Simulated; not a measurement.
# AlN (P6_3mc): B_i (void), q = −1

One charge state (−1) of a interstitial in AlN (P6_3mc), run in a cell of 72 host atoms with 1 B put in.

Main program and level: unnamed code; plane-wave PAW DFT, r2SCAN; relaxation and single points of a defect supercell at fixed charge in a uniform background.

### Step 1. The starting structure

The cell holds 73 atoms: 36 Al, 36 N and 1 B. Its edges and angles: a = 9.320 Å, b = 9.320 Å, c = 9.956 Å, α = 90.0°, β = 90.0°, γ = 120.0°. It derives from AlN (space group P6_3mc). Nearest the centre at fractional (0.667, 0.667, 0.345): B73 at 0.00 Å, Al65 at 2.03 Å, N67 at 2.03 Å, Al41 at 2.03 Å, N43 at 2.03 Å, N35 at 2.03 Å, Al33 at 2.03 Å, Al66 at 2.36 Å. The cell carries charge −1.

Coordinates:

```xyz
73
Lattice="9.3196 0.0000 0.0000 -4.6598 8.0710 0.0000 0.0000 0.0000 9.9565" Properties=species:S:1:pos:R:3 pbc="T T T"
Al    1.5533    0.8968    2.4852
Al    0.0000    1.7936    4.9743
N     1.5533    0.8968    4.3848
N     0.0000    1.7936    1.8957
Al    1.5533    0.8968    7.4634
Al    0.0000    1.7936    9.9525
N     1.5533    0.8968    9.3631
N     0.0000    1.7936    6.8739
Al    0.0000    3.5871    2.4852
Al   -1.5533    4.4839    4.9743
N     0.0000    3.5871    4.3848
N    -1.5533    4.4839    1.8957
Al    0.0000    3.5871    7.4634
Al   -1.5533    4.4839    9.9525
N     0.0000    3.5871    9.3631
N    -1.5533    4.4839    6.8739
Al   -1.5533    6.2774    2.4852
Al   -3.1065    7.1742    4.9743
N    -1.5533    6.2774    4.3848
N    -3.1065    7.1742    1.8957
Al   -1.5533    6.2774    7.4634
Al   -3.1065    7.1742    9.9525
N    -1.5533    6.2774    9.3631
N    -3.1065    7.1742    6.8739
Al    4.6598    0.8968    2.4852
Al    3.1065    1.7936    4.9743
N     4.6598    0.8968    4.3848
N     3.1065    1.7936    1.8957
Al    4.6598    0.8968    7.4634
Al    3.1065    1.7936    9.9525
N     4.6598    0.8968    9.3631
N     3.1065    1.7936    6.8739
Al    3.1065    3.5871    2.4852
Al    1.5533    4.4839    4.9743
N     3.1065    3.5871    4.3848
N     1.5533    4.4839    1.8957
Al    3.1065    3.5871    7.4634
Al    1.5533    4.4839    9.9525
N     3.1065    3.5871    9.3631
N     1.5533    4.4839    6.8739
Al    1.5533    6.2774    2.4852
Al    0.0000    7.1742    4.9743
N     1.5533    6.2774    4.3848
N     0.0000    7.1742    1.8957
Al    1.5533    6.2774    7.4634
Al    0.0000    7.1742    9.9525
N     1.5533    6.2774    9.3631
N     0.0000    7.1742    6.8739
Al    7.7663    0.8968    2.4852
Al    6.2130    1.7936    4.9743
N     7.7663    0.8968    4.3848
N     6.2130    1.7936    1.8957
Al    7.7663    0.8968    7.4634
Al    6.2130    1.7936    9.9525
N     7.7663    0.8968    9.3631
N     6.2130    1.7936    6.8739
Al    6.2130    3.5871    2.4852
Al    4.6598    4.4839    4.9743
N     6.2130    3.5871    4.3848
N     4.6598    4.4839    1.8957
Al    6.2130    3.5871    7.4634
Al    4.6598    4.4839    9.9525
N     6.2130    3.5871    9.3631
N     4.6598    4.4839    6.8739
Al    4.6598    6.2774    2.4852
Al    3.1065    7.1742    4.9743
N     4.6598    6.2774    4.3848
N     3.1065    7.1742    1.8957
Al    4.6598    6.2774    7.4634
Al    3.1065    7.1742    9.9525
N     4.6598    6.2774    9.3631
N     3.1065    7.1742    6.8739
B     3.1065    5.3807    3.4350
```

The host's dielectric constants go in as inputs: (4.49, 4.49, 4.72) for the electrons alone, (8.15, 8.15, 9.65) with the ions, computed on the host (DFPT, PBEsol, on the r2SCAN cell), and a cell off the functional's own equilibrium shifts the ionic part.

The cell's shortest repeat is 9.3 Å.

### Step 2. Geometry, r2SCAN

Random displacements of about 0.05 Å break the site symmetry at the start, so that the relaxation can reach a distorted minimum if there is one. Forces are taken at one point at (¼, ¼, ¼). The cell holds 1 electron more than the neutral one, with a uniform background that keeps it neutral on the whole.

Contents of qm1.relax/input.yaml:

```yaml
crystal:
  lattice:
    - [3.10652185, 3.0e-08, 0.0]
    - [-1.55326095, 2.69032682, 0.0]
    - [0.0, 0.0, 4.97823886]
  atoms:
    - { symbol: Al, position: [0.66666667, 0.33333333, 0.49920333] }
    - { symbol: Al, position: [0.33333333, 0.66666667, 0.99920333] }
    - { symbol: "N", position: [0.66666667, 0.33333333, 0.88079667] }
    - { symbol: "N", position: [0.33333333, 0.66666667, 0.38079667] }
  supercell: [3, 3, 2]
  defects:
    - { interstitial: { symbol: B, position: [0.666667, 0.666667, 0.345] } }
total_charge: -1
basis:
  ecutwfc: 500
  xc_grid: 2
hamiltonian:
  xc: r2scan
  pseudopotentials: { kind: paw, paw: { folder: soft_1 } }
kpoints:
  mp_grid: { grid: [1, 1, 1], shift: [0.25, 0.25, 0.25] }
scf:
  occupations: { method: fixed }
  max_iter: 60
output:
  forces: true
  charged_corrections: { epsilon: [4.49, 4.49, 4.72], static_epsilon: [8.15, 8.15, 9.65] }
relax:
  f_tol: 0.02
  max_steps: 80
  random_displacement: { amplitude: 0.05, seed: 1222 }
checkpoint:
  write: "../qm1.relax.run"
  compress: false
  write_wavefunctions: true
  write_every: 100000
```

On the command line:

```console
$ dft run input.yaml --threads 4 --pin off --max-ram 7536MiB --backend cpu --events-out ev --progress --plain --runs-dir out
```

Numbers of over 12 decimals in the logs are rounded to 6 here.

Log:

```text
[... repeated set-up lines and file paths are left out, and long positions are rounded to six places ...]
Engine: dft, aarch64-unknown-linux-gnu
Pseudopotentials: kind: paw
Pseudopotential: Al, paw, valence charge 3, recommended cutoff 500 eV (meta_gga), soft_1/Al.paw
Pseudopotential: N, paw, valence charge 5, recommended cutoff 500 eV (meta_gga), soft_1/N.paw
Pseudopotential: B, paw, valence charge 3, recommended cutoff 500 eV (meta_gga), soft_1/B.paw
Functional definition: r2SCAN
  parameter k0 = 0.174
  parameter k1 = 0.065
  parameter a1 = 4.9479
  exchange = r2scan_x(k0 = k0, k1 = k1, a1 = a1)
  correlation = r2scan_c
Crystal: 73 atoms, lattice volume = 748.907 Å³
Basis set: ecut = 500 eV, 18913 PW (Γ), exchange–correlation on 144×144×150 points (8 copies of the dense FFT grid, shifted against one another)
Bands: 219, of which v1, the nominal top of the filled ones, is band 146 counted from 1 (145 counted from 0)
Symmetry: 1 space group operations
k-points: 1
Non-local potential: Al, projectors of the file, l = 0: 2, l = 1: 2, l = 2: 1
Non-local potential: N, projectors of the file, l = 0: 2, l = 1: 2, l = 2: 1
Non-local potential: B, projectors of the file, l = 0: 2, l = 1: 2, l = 2: 1
PAW form: soft (Blöchl's): semilocal exchange-correlation on the pseudo side does not see the compensation charge
PAW frozen core: Al, regenerated for the run's functional (the file was generated under x = pbe(κ = 0.804, μ = 0.219515), c = pbe(β = 0.066725))
PAW frozen core: N, regenerated for the run's functional (the file was generated under x = pbe(κ = 0.804, μ = 0.219515), c = pbe(β = 0.066725))
PAW frozen core: B, regenerated for the run's functional (the file was generated under x = pbe(κ = 0.804, μ = 0.219515), c = pbe(β = 0.066725))
PAW one-centre angular grid: Al, 302 points (default); XC on 160 Gauss nodes
PAW one-centre angular grid: N, 302 points (default); XC on 160 Gauss nodes
PAW one-centre angular grid: B, 302 points (default); XC on 223 of its mesh's 2233 points in the sphere
Initial density: superposition of atomic densities (chi_scale 0.1, normalization cell, long waves kept (reshape's long-wave potential 0.09 eV rms))
Initial wavefunctions: pseudopotential atomic-orbital guess
Functional: x = r2scan, c = r2scan; τ floored in thin density (d = 2e-4 eV/Å³)
SCF iter   1: F=—  HF=-33593.515532 eV  |F-HF|=—  |Δ(HF+E_count)|=         —  Δρ=1.31e-1  dr2=1.65e2  dr2_τ=1.90e1  ethr=3.10e-3  ⟨swp⟩=5.0  Hψ=710  notcnv=0  defer=71
preconditioner: auto → Resta (q_TF=auto, 2.332 Å⁻¹)  ε∞=3.4  [insulator: Δε(μ)=0.124 eV  Ē_g=15.112 eV  n_scr=156 (ndim 8)  ℏωp=23.2 eV  f_vac=0.000  ε∞_Penn≈3.4]
SCF iter   2: F=—  HF=-33554.339336 eV  |F-HF|=—  |Δ(HF+E_count)|=    3.92e1  Δρ=4.64e-2  dr2=1.16e1  dr2_τ=3.44e0  ethr=3.10e-3  ⟨swp⟩=4.0  Hψ=478  notcnv=0  defer=67
SCF iter   3: F=—  HF=-33557.948150 eV  |F-HF|=—  |Δ(HF+E_count)|=    3.61e0  Δρ=2.32e-2  dr2=2.70e0  dr2_τ=1.57e-1  ethr=3.10e-3  ⟨swp⟩=3.0  Hψ=340  notcnv=0  defer=70
SCF iter   4: F=—  HF=-33558.344720 eV  |F-HF|=—  |Δ(HF+E_count)|=   3.97e-1  Δρ=9.02e-3  dr2=1.04e0  dr2_τ=6.00e-2  ethr=9.24e-4  ⟨swp⟩=3.0  Hψ=267  notcnv=0  defer=71
SCF iter   5: F=—  HF=-33558.225644 eV  |F-HF|=—  |Δ(HF+E_count)|=   1.19e-1  Δρ=3.54e-3  dr2=9.27e-2  dr2_τ=7.36e-3  ethr=3.55e-4  ⟨swp⟩=3.0  Hψ=233  notcnv=0  defer=71
SCF iter   6: F=—  HF=-33558.219162 eV  |F-HF|=—  |Δ(HF+E_count)|=   6.48e-3  Δρ=1.01e-3  dr2=5.75e-3  dr2_τ=6.98e-4  ethr=3.17e-5  ⟨swp⟩=3.0  Hψ=266  notcnv=0  defer=71
SCF iter   7: F=—  HF=-33558.219341 eV  |F-HF|=—  |Δ(HF+E_count)|=   1.80e-4  Δρ=3.76e-4  dr2=9.19e-4  dr2_τ=8.54e-5  ethr=1.97e-6  ⟨swp⟩=2.0  Hψ=331  notcnv=0  defer=71
SCF iter   8: F=—  HF=-33558.219568 eV  |F-HF|=—  |Δ(HF+E_count)|=   2.27e-4  Δρ=1.15e-4  dr2=9.67e-5  dr2_τ=1.10e-5  ethr=3.15e-7  ⟨swp⟩=2.0  Hψ=289  notcnv=0  defer=71
SCF iter   9: F=—  HF=-33558.219570 eV  |F-HF|=—  |Δ(HF+E_count)|=   2.39e-6  Δρ=4.24e-5  dr2=1.28e-5  dr2_τ=1.16e-6  ethr=3.31e-8  ⟨swp⟩=2.0  Hψ=289  notcnv=0  defer=71
SCF iter  10: F=-33558.219569 eV  HF=-33558.219570 eV  |F-HF|=1.70e-6  |Δ(HF+E_count)|=   6.11e-8  Δρ=1.77e-5  dr2=2.60e-6  dr2_τ=2.93e-7  ethr=3.42e-9  ⟨swp⟩=4.0  Hψ=516  notcnv=0
SCF 1 converged in 10 iterations: F = -33558.219569 eV  dr2 = 2.60e-6
  greatest PAW one-centre occupation: 0.814 electrons in one spin orbital (limit 2), on the N atom at site 66 (counted from 0), in its partial waves of l = 0
relax step   1: F+E_penalty+E_count = -33558.21956862 eV  Δ(F+E_penalty+E_count) = +0.000e0 eV  max|allowed force component| = 2.980e0 eV/Å  Δτ_max = 0.0000 Å  (10 SCF iters, dr2 threshold 1.00e-5 eV, accepted)
[... the SCF cycles and remarks between the steps are left out from here to the last step ...]
relax step   2: F+E_penalty+E_count = -33560.93406576 eV  Δ(F+E_penalty+E_count) = -2.714e0 eV  max|allowed force component| = 2.033e0 eV/Å  Δτ_max = 0.1307 Å  (7 SCF iters, dr2 threshold 1.00e-4 eV, accepted)
relax step   3: F+E_penalty+E_count = -33562.51568299 eV  Δ(F+E_penalty+E_count) = -1.582e0 eV  max|allowed force component| = 1.265e0 eV/Å  Δτ_max = 0.1975 Å  (6 SCF iters, dr2 threshold 1.00e-4 eV, accepted)
relax step   4: F+E_penalty+E_count = -33562.84809015 eV  Δ(F+E_penalty+E_count) = -3.324e-1 eV  max|allowed force component| = 1.414e0 eV/Å  Δτ_max = 0.0990 Å  (6 SCF iters, dr2 threshold 1.00e-4 eV, accepted)
relax step   5: F+E_penalty+E_count = -33563.40791974 eV  Δ(F+E_penalty+E_count) = -5.598e-1 eV  max|allowed force component| = 1.131e0 eV/Å  Δτ_max = 0.1950 Å  (6 SCF iters, dr2 threshold 1.00e-4 eV, accepted)
relax step   6: F+E_penalty+E_count = -33563.47124027 eV  Δ(F+E_penalty+E_count) = -6.332e-2 eV  max|allowed force component| = 2.126e0 eV/Å  Δτ_max = 0.1950 Å  (6 SCF iters, dr2 threshold 1.00e-4 eV, accepted)
relax step   7: F+E_penalty+E_count = -33563.90119279 eV  Δ(F+E_penalty+E_count) = -4.300e-1 eV  max|allowed force component| = 1.001e0 eV/Å  Δτ_max = 0.2000 Å  (6 SCF iters, dr2 threshold 1.00e-4 eV, accepted)
relax step   8: F+E_penalty+E_count = -33564.02917424 eV  Δ(F+E_penalty+E_count) = -1.280e-1 eV  max|allowed force component| = 1.002e0 eV/Å  Δτ_max = 0.2000 Å  (6 SCF iters, dr2 threshold 1.00e-4 eV, accepted)
relax step   9: F+E_penalty+E_count = -33564.19764148 eV  Δ(F+E_penalty+E_count) = -1.685e-1 eV  max|allowed force component| = 6.338e-1 eV/Å  Δτ_max = 0.0984 Å  (5 SCF iters, dr2 threshold 1.00e-4 eV, accepted)
relax step  10: F+E_penalty+E_count = -33564.31790330 eV  Δ(F+E_penalty+E_count) = -1.203e-1 eV  max|allowed force component| = 9.609e-1 eV/Å  Δτ_max = 0.1911 Å  (6 SCF iters, dr2 threshold 1.00e-4 eV, accepted)
[...]
relax step  16: F+E_penalty+E_count = -33565.32284780 eV  Δ(F+E_penalty+E_count) = -1.691e-1 eV  max|allowed force component| = 3.976e-1 eV/Å  Δτ_max = 0.2000 Å  (6 SCF iters, dr2 threshold 1.00e-4 eV, accepted)
relax step  17: F+E_penalty+E_count = -33565.44080587 eV  Δ(F+E_penalty+E_count) = -1.180e-1 eV  max|allowed force component| = 4.815e-1 eV/Å  Δτ_max = 0.1951 Å  (6 SCF iters, dr2 threshold 9.75e-5 eV, accepted)
relax step  18: F+E_penalty+E_count = -33565.52616188 eV  Δ(F+E_penalty+E_count) = -8.536e-2 eV  max|allowed force component| = 8.664e-1 eV/Å  Δτ_max = 0.2000 Å  (6 SCF iters, dr2 threshold 1.00e-4 eV, accepted)
relax step  19: F+E_penalty+E_count = -33565.58106728 eV  Δ(F+E_penalty+E_count) = -5.491e-2 eV  max|allowed force component| = 2.819e-1 eV/Å  Δτ_max = 0.0916 Å  (5 SCF iters, dr2 threshold 1.00e-4 eV, accepted)
relax step  20: F+E_penalty+E_count = -33565.62024340 eV  Δ(F+E_penalty+E_count) = -3.918e-2 eV  max|allowed force component| = 2.083e-1 eV/Å  Δτ_max = 0.1275 Å  (6 SCF iters, dr2 threshold 8.42e-6 eV, accepted)
relax step  21: F+E_penalty+E_count = -33565.63488121 eV  Δ(F+E_penalty+E_count) = -1.464e-2 eV  max|allowed force component| = 1.653e-1 eV/Å  Δτ_max = 0.0288 Å  (5 SCF iters, dr2 threshold 4.59e-6 eV, accepted)
relax step  22: F+E_penalty+E_count = -33565.63813567 eV  Δ(F+E_penalty+E_count) = -3.254e-3 eV  max|allowed force component| = 4.803e-2 eV/Å  Δτ_max = 0.0114 Å  (4 SCF iters, dr2 threshold 1.49e-5 eV, accepted)
relax step  23: F+E_penalty+E_count = -33565.63679602 eV  Δ(F+E_penalty+E_count) = +1.340e-3 eV  max|allowed force component| = 1.003e-1 eV/Å  Δτ_max = 0.0113 Å  (6 SCF iters, rejected (line search))
SCF iter   1: F=—  HF=-33565.640010 eV  |F-HF|=—  |Δ(HF+E_count)|=         —  Δρ=6.60e-4  dr2=3.71e-3  dr2_τ=4.91e-3  ethr=1.24e-5  ⟨swp⟩=5.0  Hψ=428  notcnv=0  defer=71
SCF iter   2: F=—  HF=-33565.639382 eV  |F-HF|=—  |Δ(HF+E_count)|=   6.28e-4  Δρ=3.30e-4  dr2=7.58e-4  dr2_τ=1.28e-5  ethr=1.27e-6  ⟨swp⟩=2.0  Hψ=230  notcnv=0  defer=71
SCF iter   3: F=—  HF=-33565.639272 eV  |F-HF|=—  |Δ(HF+E_count)|=   1.10e-4  Δρ=7.45e-5  dr2=3.38e-5  dr2_τ=5.79e-6  ethr=2.60e-7  ⟨swp⟩=2.0  Hψ=300  notcnv=0  defer=66
SCF iter   4: F=—  HF=-33565.638753 eV  |F-HF|=—  |Δ(HF+E_count)|=   5.19e-4  Δρ=2.50e-5  dr2=3.46e-6  dr2_τ=5.24e-7  ethr=1.16e-8  ⟨swp⟩=2.0  Hψ=287  notcnv=0  defer=66
SCF iter   5: F=—  HF=-33565.638754 eV  |F-HF|=—  |Δ(HF+E_count)|=   1.12e-6  Δρ=6.94e-6  dr2=2.77e-7  dr2_τ=3.33e-8  ethr=1.19e-9  ⟨swp⟩=2.0  Hψ=296  notcnv=0  defer=66
SCF iter   6: F=-33565.638754 eV  HF=-33565.638754 eV  |F-HF|=2.03e-9  |Δ(HF+E_count)|=   1.35e-7  Δρ=1.39e-6  dr2=1.10e-8  dr2_τ=1.15e-9  ethr=3.42e-11  ⟨swp⟩=4.0  Hψ=517  notcnv=0
SCF 24 converged in 6 iterations: F = -33565.638754 eV  dr2 = 1.10e-8
relax step  24: F+E_penalty+E_count = -33565.63875402 eV  Δ(F+E_penalty+E_count) = -6.183e-4 eV  max|allowed force component| = 1.276e-2 eV/Å  Δτ_max = 0.0038 Å  (6 SCF iters, accepted)
NSCF: frozen V_eff on 1 k-points
the band table was solved once a step of the walk had ended and its energy, with any forces and stress, was formed, with the checks that follow a solve (1174 applications of the Hamiltonian). They found nothing against the state; [...]
iter 1 solved again at ethr=3.78e-12 eV; its pass at ethr=3.10e-3 eV (dr2=1.10e-8 eV) is discarded
SCF iter   1: F=—  HF=-33565.638754 eV  |F-HF|=—  |Δ(HF+E_count)|=         —  Δρ=1.39e-6  dr2=1.10e-8  dr2_τ=1.15e-9  ethr=3.78e-12  ⟨swp⟩=1.0  Hψ=608  notcnv=0
SCF iter   2: F=-33565.638754 eV  HF=-33565.638754 eV  |F-HF|=2.34e-9  |Δ(HF+E_count)|=   2.71e-9  Δρ=7.01e-7  dr2=2.66e-9  dr2_τ=2.01e-10  ethr=3.76e-12  ⟨swp⟩=3.0  Hψ=479  notcnv=0
SCF 25 converged in 2 iterations: F = -33565.638754 eV  dr2 = 2.66e-9
NSCF: frozen V_eff on 1 k-points
the band table was solved once a step of the walk had ended and its energy, with any forces and stress, was formed, with the checks that follow a solve (789 applications of the Hamiltonian). They found nothing against the state; [...]
SCF converged after 2 iterations
Free energy (F): -33565.638754 eV
Harris-Foulkes:  -33565.638754 eV  (|F-HF|=2.34e-9)
Internal energy: -33565.638754 eV  (E = F + TS)
E sigma→0 (E₀):  -33565.638754 eV
Fermi energy:    10.430745 eV
--- Per-component energies (eV) ---
  E_band       = 450.289429
  E_kinetic    = 5770.067376
  E_local      = -7656.409135  (includes V_loc(G=0)·N_el)
  E_nonlocal   = 1587.782320
  E_hartree    = 2861.325075
  E_xc         = -3515.622022
  E_vxc        = -4309.189097  (∫ρ·V_xc dr)
  E_paw        = -21864.080719  (= ΣΔE_a)
  E_vpaw       = -894.033505  (= ΣTr[D̂ρ^β])
  E_aug_tail   = 0.000317  (compensation charges beyond the density's cutoff)
  E_vtau       = 229.421104  (kinetic-family band-sum trace: ∫τ·v_τ [+ j·A + Jᵃ·Aᵃ] dr)
  E_ewald      = -10745.455300
  E_core_change = -3.246667  (= ΣΔE_core)
  E_smearing   = -0.000000  (= −TS)
  E_closure    = 0.000000  (closes the sum)
  E_deformation_potential = -17.422895  (in the stress; not in F)
  Σ components = -33565.638754   (vs F -33565.638754, Δ=0.00e0)
--- Forces (eV/Å), atoms counted from 1 ---
  atom   1  Al     0.00019423     0.00012727    -0.00126509
  atom   2  Al    -0.00226290    -0.00084239     0.00344241
  [... 30 atoms left out ...]
  atom  33  Al     0.00160004     0.00219494     0.00253528
  [... 1 atom left out ...]
  atom  35  N      0.00175878    -0.00016446     0.00131352
  [... 5 atoms left out ...]
  atom  41  Al     0.00210055     0.00157412    -0.00670602
  [... 1 atom left out ...]
  atom  43  N     -0.00283231    -0.00459429     0.01132228
  [... 16 atoms left out ...]
  atom  60  N     -0.00198815    -0.00464175    -0.00100339
  [... 4 atoms left out ...]
  atom  65  Al    -0.00606765    -0.00262642    -0.00416402
  atom  66  Al    -0.00475176    -0.00048747    -0.00041773
  atom  67  N     -0.00470570     0.00002057    -0.00145536
  atom  68  N      0.00995227     0.00089610    -0.00920966
  [... 4 atoms left out ...]
  atom  73  B      0.01273699     0.00290485     0.00510941
  max |Σ_I F_I| component: 3.42e-3 eV/Å
--- Charged-cell corrections in eV (Makov–Payne, q = -1.000 e, ε = [8.150, 8.150, 9.650]) ---
  F (periodic)     = -33565.638754  (uncorrected; the corrections below are reported, never added to it)
  E_corr1          = +0.262777  (monopole, q²α_M/2ε̄L, of the cell on which ε is isotropic)
  F Makov-Payne    = -33565.375977  (F + E_corr1; no measured alignment; for a localised charge, not one spread in a band: unchecked)
  no potential alignment in this run, which stands beside a crystal: run the host's input off dft write-host-input, and read the two finished runs by dft place-levels (neither reads a slab, a wire or a sheet, whose cell leaves a vacuum)
--- Band table (eV) ---
  k-point 0: bands = ["-8.9485", "-8.6384", "-8.4588", "-8.3008", [... 211 left out ...] "18.0427", "18.1883", "18.4496", "18.5111"]
--- Relaxed structure (24 steps of the walk, 23 accepted, 0 SCFs on fresh bases) ---
  F+E_penalty+E_count = -33565.63875402 eV   max|allowed force component| = 1.276e-2 eV/Å
  atoms:
    - { symbol: Al, position: [0.224643, 0.109950, 0.248667] }
    - { symbol: Al, position: [0.116588, 0.223445, 0.498421] }
    [... 30 atoms left out ...]
    - { symbol: Al, position: [0.556843, 0.445697, 0.246595] }
    [... 1 atom left out ...]
    - { symbol: N, position: [0.557245, 0.446422, 0.439197] }
    [... 5 atoms left out ...]
    - { symbol: Al, position: [0.553075, 0.772233, 0.220444] }
    [... 1 atom left out ...]
    - { symbol: N, position: [0.499067, 0.747986, 0.538430] }
    [... 16 atoms left out ...]
    - { symbol: N, position: [0.780907, 0.554586, 0.190332] }
    [... 4 atoms left out ...]
    - { symbol: Al, position: [0.890400, 0.778728, 0.246613] }
    - { symbol: Al, position: [0.809163, 0.903084, 0.499316] }
    - { symbol: N, position: [0.902265, 0.777475, 0.437098] }
    - { symbol: N, position: [0.784642, 0.889499, 0.175097] }
    [... 4 atoms left out ...]
    - { symbol: B, position: [0.586763, 0.789838, 0.416953] }
```

Wall time 4.5 min (4 threads of Arm Neoverse V1, shared host); peak memory 1.6 GiB.

(Part 1 of 2 ends here.)

[Logs are printed without paths, hosts, clocks, repeated set-up lines and the standing remarks that a program may print on its own settings, such as how far it seeks lower states.]

[Hosts, paths, dates, database ids (printed as entryN), source tags and the programs' standing remarks are cut or masked in the printed files.]

[A defect's name tells the site on which it was built; relaxed atoms can leave that site.]

[For some hosts the program warned that the k-mesh of the response run may be too coarse for force constants and the static dielectric constant; such warnings are not shown here.]
